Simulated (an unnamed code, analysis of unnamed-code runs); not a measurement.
# YPO4 (I4_1/amd), nudged elastic band: Li_i hop between interstitial places (q = +1), part 4 of 4

Aim: the barrier of one jump in YPO4 (I4_1/amd) at charge +1: Li_i hop between interstitial places. The model is a cell of 48 host atoms with 1 Li put in; Li is the atom that moves.

unnamed code; plane-wave PAW DFT, PBEsol; nudged elastic band between two relaxed defect structures at fixed charge in a uniform background.

So far, barrier forward (eV): step 4 (nudged elastic band, charge +1) 0.0616.

## 5. Single point at the start point, PBEsol, denser k-mesh

Three single points on a mesh of more k-points (start, top, end) test the sampling. The start is shown; top and end are run alike.

This step: plane-wave PAW DFT, PBEsol; single point of a defect supercell on a structure of the PBEsol path.

qp1.start.mesh/input.yaml

```yaml
crystal:
  lattice:
    - [0.0, 6.89167441, 6.00136777]
    - [6.89167441, 0.0, 6.00136777]
    - [6.89167441, 6.89167441, 0.0]
  atoms:
    - { symbol: "Y", position: [0.00263107, -0.01169354, 0.00330398] }
    - { symbol: "Y", position: [0.25450519, 0.24640604, 0.24955729] }
    - { symbol: "Y", position: [0.49358064, 0.50139454, 0.50250732] }
    - { symbol: "Y", position: [0.74552893, 0.75940577, 0.7463406] }
    - { symbol: "Y", position: [0.12555651, 0.62471054, 0.87481594] }
    - { symbol: "Y", position: [0.37405586, 0.87393501, 0.12504653] }
    - { symbol: "Y", position: [0.62251862, 0.12306176, 0.37719573] }
    - { symbol: "Y", position: [0.87407324, 0.3739426, 0.60907149] }
    - { symbol: P, position: [0.12325491, 0.62177119, 0.37789348] }
    - { symbol: P, position: [0.37407717, 0.87387995, 0.62498336] }
    - { symbol: P, position: [0.6248743, 0.12607672, 0.87494591] }
    - { symbol: P, position: [0.87404664, 0.37385217, 0.13703391] }
    - { symbol: P, position: [0.00239119, -0.00377598, 0.49787175] }
    - { symbol: P, position: [0.24762134, 0.24774406, 0.75241828] }
    - { symbol: P, position: [0.50032413, 0.50016401, -0.00016427] }
    - { symbol: P, position: [0.74570114, 0.75158655, 0.24851334] }
    - { symbol: O, position: [0.07203922, 0.25955618, 0.75074789] }
    - { symbol: O, position: [0.33633398, 0.50494427, 0.98876059] }
    - { symbol: O, position: [0.57777412, 0.75713626, 0.24283353] }
    - { symbol: O, position: [0.8335315, 0.00589663, 0.48941498] }
    - { symbol: O, position: [0.20554853, 0.88109275, 0.79317958] }
    - { symbol: O, position: [0.45650195, 0.13189377, 0.04303576] }
    - { symbol: O, position: [0.70582195, 0.37771633, 0.30307103] }
    - { symbol: O, position: [0.95493501, 0.62488512, 0.54814029] }
    - { symbol: O, position: [0.13257445, 0.4547154, 0.36665638] }
    - { symbol: O, position: [0.38054739, 0.70556959, 0.61891037] }
    - { symbol: O, position: [0.63372759, 0.95699755, 0.86791081] }
    - { symbol: O, position: [0.88265114, 0.21052281, 0.11752295] }
    - { symbol: O, position: [0.00699011, 0.82826022, 0.66717908] }
    - { symbol: O, position: [0.25553863, 0.07780249, 0.91834329] }
    - { symbol: O, position: [0.50964478, 0.3326169, 0.16782483] }
    - { symbol: O, position: [0.75270323, 0.58381311, 0.41698995] }
    - { symbol: O, position: [0.17022551, 0.99076454, 0.32972437] }
    - { symbol: O, position: [0.4114776, 0.24301486, 0.58202323] }
    - { symbol: O, position: [0.67578897, 0.48844366, 0.8342668] }
    - { symbol: O, position: [0.91446186, 0.7419904, 0.08077775] }
    - { symbol: O, position: [0.04216664, 0.37013687, 0.13877311] }
    - { symbol: O, position: [0.29153108, 0.61605869, 0.38351851] }
    - { symbol: O, position: [0.54251384, 0.86677279, 0.63195335] }
    - { symbol: O, position: [0.79309098, 0.1230942, 0.8800845] }
    - { symbol: O, position: [0.11451269, 0.79073542, 0.21052612] }
    - { symbol: O, position: [0.3676914, 0.04208847, 0.45697129] }
    - { symbol: O, position: [0.61564661, 0.29301783, 0.70587272] }
    - { symbol: O, position: [0.86547393, 0.5370097, 0.96270164] }
    - { symbol: O, position: [0.23853553, 0.41517684, 0.76220038] }
    - { symbol: O, position: [0.49254854, 0.67002462, 0.00377521] }
    - { symbol: O, position: [0.74120683, 0.91944797, 0.2545515] }
    - { symbol: O, position: [0.99549761, 0.16390178, 0.50566732] }
    - { symbol: Li, position: [0.87359172, 0.37358337, 0.89365095] }
total_charge: 1
basis:
  ecutwfc: 420
  xc_grid: 2
hamiltonian:
  xc: pbesol
kpoints:
  mp_grid: { grid: [2, 2, 2], shift: [0.5, 0.5, 0.5] }
scf:
  occupations: { method: fixed }
  max_iter: 100
output:
  forces: true
  eigenvalues: true
checkpoint:
  write: "../qp1.start.mesh.run"
  compress: false
  write_wavefunctions: false
  write_every: 100000
```

Launch:

```console
$ dft run input.yaml --threads 4 --pin off --max-ram 7536MiB --backend cpu --events-out ev --progress --plain --runs-dir out
```

Numbers of over 12 decimals in the logs are rounded to 6 here.

The log of the run:

```text
[...]
Crystal: 49 atoms, lattice volume = 570.072 Å³
Basis set: ecut = 420 eV, 11153 PW (Γ), exchange–correlation on 128×128×144 points (8 copies of the dense FFT grid, shifted against one another)
Bands: 210, of which v1, the nominal top of the filled ones, is band 161 counted from 1 (160 counted from 0)
Symmetry: 1 space group operations
[...]
k-points: 4 of 8 (time reversal used)
[...]
SCF iter   1: F=—  HF=-54509.706321 eV  |F-HF|=—  |Δ(HF+E_count)|=         —  Δρ=9.15e-3  dr2=3.92e-1  ethr=1.77e-3  ⟨swp⟩=5.0  Hψ=3339  notcnv=0  defer=169
[...]
SCF iter   8: F=-54509.604442 eV  HF=-54509.604442 eV  |F-HF|=2.48e-8  |Δ(HF+E_count)|=   1.43e-7  Δρ=4.04e-6  dr2=7.56e-8  ethr=3.11e-11  ⟨swp⟩=17.8  Hψ=4231  notcnv=0
SCF 1 converged in 8 iterations: F = -54509.604442 eV  dr2 = 7.56e-8
[...]
SCF converged after 8 iterations
Free energy (F): -54509.604442 eV
[...]
Internal energy: -54509.604442 eV  (E = F + TS)
E sigma→0 (E₀):  -54509.604442 eV
Fermi energy:    6.742984 eV
[...]
--- Forces (eV/Å), atoms counted from 1 ---
  atom   1  Y     -0.00573278     0.00521509    -0.00744137
  atom   2  Y     -0.00251334     0.00069503     0.00385791
  [... 5 atoms left out ...]
  atom   8  Y     -0.00819710    -0.00885885    -0.00122779
  [... 3 atoms left out ...]
  atom  12  P      0.00182116     0.00053772    -0.00002812
  [... 1 atom left out ...]
  atom  14  P      0.00009118    -0.00179618    -0.00059023
  [... 2 atoms left out ...]
  atom  17  O      0.01085389    -0.02220132    -0.00050313
  [... 6 atoms left out ...]
  atom  24  O      0.02279284     0.00923494    -0.00565084
  [... 3 atoms left out ...]
  atom  28  O     -0.03020179     0.00005524     0.00273232
  [... 6 atoms left out ...]
  atom  35  O     -0.02331415     0.01067462    -0.00039636
  [... 4 atoms left out ...]
  atom  40  O      0.00964238     0.02326638     0.00544504
  [... 3 atoms left out ...]
  atom  44  O     -0.00025323    -0.02943846    -0.00178310
  [... 4 atoms left out ...]
  atom  49  Li     0.00946517     0.00916360     0.00100905
  max |Σ_I F_I| component: 2.41e-6 eV/Å
--- Band table (eV) ---
[...]
[... further k-points left out ...]
```

Wall time 24 s (4 threads of Arm Neoverse V1, shared host); peak memory 2.4 GiB; 95 s of CPU time.

This step gave:

```yaml
free_energy: -54509.6044 eV
```

## 6. Barrier from single points, PBEsol, denser k-mesh

Analysis of the runs above: barrier from PBEsol single points on the PBEsol path.

It gives:

| Item | Value |
| --- | --- |
| barrier forward | 0.05702 eV |
| barrier backward | 0.05701 eV |
| end less start | 9.91e-6 eV |

This gives 0.057 eV against the band's 0.062 eV (backward 0.057 against 0.062 eV), so the sampling was enough for this path.

## 7. Single point at the start point, r2SCAN

Three single points with a meta-GGA, at its higher cutoff of 500 eV, show what it does to the barrier on the path found. The start is shown; top and end are run alike.

This step: plane-wave PAW DFT, r2SCAN; single point of a defect supercell on a structure of the PBEsol path.

qp1.start.r2scan/input.yaml, as its differences from qp1.start.mesh/input.yaml of step 5:

```diff
@@ -57,8 +57,8 @@
 basis:
-  ecutwfc: 420
+  ecutwfc: 500
   xc_grid: 2
 hamiltonian:
-  xc: pbesol
+  xc: r2scan
 kpoints:
-  mp_grid: { grid: [2, 2, 2], shift: [0.5, 0.5, 0.5] }
+  mp_grid: { grid: [1, 1, 1] }
 scf:
@@ -70,3 +70,3 @@
 checkpoint:
-  write: "../qp1.start.mesh.run"
+  write: "../qp1.start.r2scan.run"
   compress: false
```

The log of the run:

```text
[...]
Crystal: 49 atoms, lattice volume = 570.072 Å³
Basis set: ecut = 500 eV, 14461 PW (Γ), exchange–correlation on 144×144×144 points (8 copies of the dense FFT grid, shifted against one another)
Bands: 210, of which v1, the nominal top of the filled ones, is band 161 counted from 1 (160 counted from 0)
Symmetry: 1 space group operations
[...]
k-points: 1
[...]
SCF iter   1: F=—  HF=-55436.112636 eV  |F-HF|=—  |Δ(HF+E_count)|=         —  Δρ=1.22e-2  dr2=8.11e-1  dr2_τ=4.21e0  ethr=1.77e-3  ⟨swp⟩=5.0  Hψ=834  notcnv=0  defer=43
[...]
SCF iter   8: F=-55437.134367 eV  HF=-55437.134367 eV  |F-HF|=3.82e-8  |Δ(HF+E_count)|=   5.91e-8  Δρ=3.53e-6  dr2=5.22e-8  dr2_τ=7.48e-9  ethr=3.11e-11  ⟨swp⟩=18.0  Hψ=1032  notcnv=0
SCF 1 converged in 8 iterations: F = -55437.134367 eV  dr2 = 5.22e-8
[...]
SCF converged after 8 iterations
Free energy (F): -55437.134367 eV
[...]
Internal energy: -55437.134367 eV  (E = F + TS)
E sigma→0 (E₀):  -55437.134367 eV
Fermi energy:    6.472620 eV
[...]
--- Forces (eV/Å), atoms counted from 1 ---
  atom   1  Y      0.01595259    -0.00666607     0.00862188
  atom   2  Y     -0.00300164    -0.00176361     0.00125048
  [... 5 atoms left out ...]
  atom   8  Y      0.02124094     0.02014865    -0.00138631
  [... 3 atoms left out ...]
  atom  12  P      0.02479061     0.02325044    -0.00007559
  [... 1 atom left out ...]
  atom  14  P     -0.01795071     0.01889976     0.01380742
  [... 2 atoms left out ...]
  atom  17  O      0.02323710     0.31644514     0.33043731
  [... 6 atoms left out ...]
  atom  24  O     -0.33986426     0.00471903     0.35765412
  [... 3 atoms left out ...]
  atom  28  O      0.31307692    -0.00699389     0.33493088
  [... 6 atoms left out ...]
  atom  35  O      0.31526802     0.02336757    -0.33158312
  [... 4 atoms left out ...]
  atom  40  O      0.00505992    -0.33907798    -0.35772100
  [... 3 atoms left out ...]
  atom  44  O     -0.00656640     0.31434501    -0.33389665
  [... 4 atoms left out ...]
  atom  49  Li     0.00693096     0.00681130     0.00122783
  max |Σ_I F_I| component: 8.18e-4 eV/Å
--- Band table (eV) ---
[...]
```

Elapsed: 7.9 s, on 4 threads; peak memory 1 GiB.

Numbers from this step:

* free energy: -55437.1344 eV

## 8. Barrier from single points, r2SCAN

Analysis of the runs above: barrier from r2SCAN single points on the PBEsol path.

It gives:

| Property | Result |
| --- | --- |
| barrier forward | 0.06439 eV |
| barrier backward | 0.06427 eV |
| end less start | 1.13e-4 eV |

This gives 0.064 eV against the band's 0.062 eV.

## 9. Summary of results

| Item | Value |
| --- | --- |
| barrier forward | 0.06 eV |
| barrier backward | 0.06 eV |
| end less start | 0.00 eV |
| hop length | 1.51 Å |
| band iterations, as the log counts them | 7 |
| barrier from single points, PBEsol, denser k-mesh | 0.06 eV |
| barrier from single points, r2SCAN | 0.06 eV |

The top of the band lies 0.06 eV above the start and 0.06 eV above the end, which are alike in energy and neighbours. Across functionals on this path (PBEsol 0.062 and r2SCAN 0.064 eV) the forward values spread by 0.003 eV. The order of the top as a saddle was not checked for all atoms, so a bent path could be lower. No image-charge correction is applied; it largely cancels along a path if the charge stays localised alike.

[Logs are printed without paths, hosts, clocks, repeated set-up lines and the standing remarks that a program may print on its own settings, such as how far it seeks lower states.]

[Hosts, paths, dates, database ids (printed as entryN), source tags and the programs' standing remarks are cut or masked in the printed files.]
